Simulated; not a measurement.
# Direct or indirect: MoSe2 sheet (P-6m2)

```xyz
3
Lattice="3.3198 0.0000 0.0000 1.6599 2.8751 0.0000 0.0000 0.0000 18.3400" Properties=species:S:1:pos:R:3 pbc="T T T"
Mo    3.3198    1.9167    9.1700
Se    0.0000    0.0000    7.5011
Se    0.0000    0.0000   10.8389
```

Method: PBE, independent particles, without spin-orbit coupling, line width 0.05 eV (Gaussian). The band structure gives a fundamental gap of 1.45 eV. The spectrum of vertical transitions near the edge:

```tsv
E (eV)	absorbance (%), E ∥ xy
0.96	0.00
1.08	0.00
1.20	0.00
1.32	0.00
1.44	2.01
1.56	4.57
1.68	4.56
1.80	4.70
1.92	5.09
2.04	5.93
2.16	7.93
2.28	16.59
2.40	24.17
2.52	19.93
2.64	11.17
```

Question: Is the gap direct or indirect, and about where do vertical transitions set in?

Answer: Direct: the band path has its least direct gap at the fundamental one, 1.45 eV, and the curves rise from there. Lines are broadened by 0.05 eV, which spreads the edge.

Note: cells built here by substitution need not match a known phase.

What the underlying runs cost (PBE, MoSe2, 3 atoms, k-mesh 9×9×1, cutoff 420 eV), all on 4 threads of Arm Neoverse V2, shared host:

| run | dense mesh | wall time |
| --- | --- | --- |
| cell relaxation | – | 13 s |
| SCF and bands | – | 5 s |
| SCF and optical response | 18×18×1 | 32 s |

[Logs are printed without paths, hosts, clocks, repeated set-up lines and the standing remarks that a program may print on its own settings, such as how far it seeks lower states.]
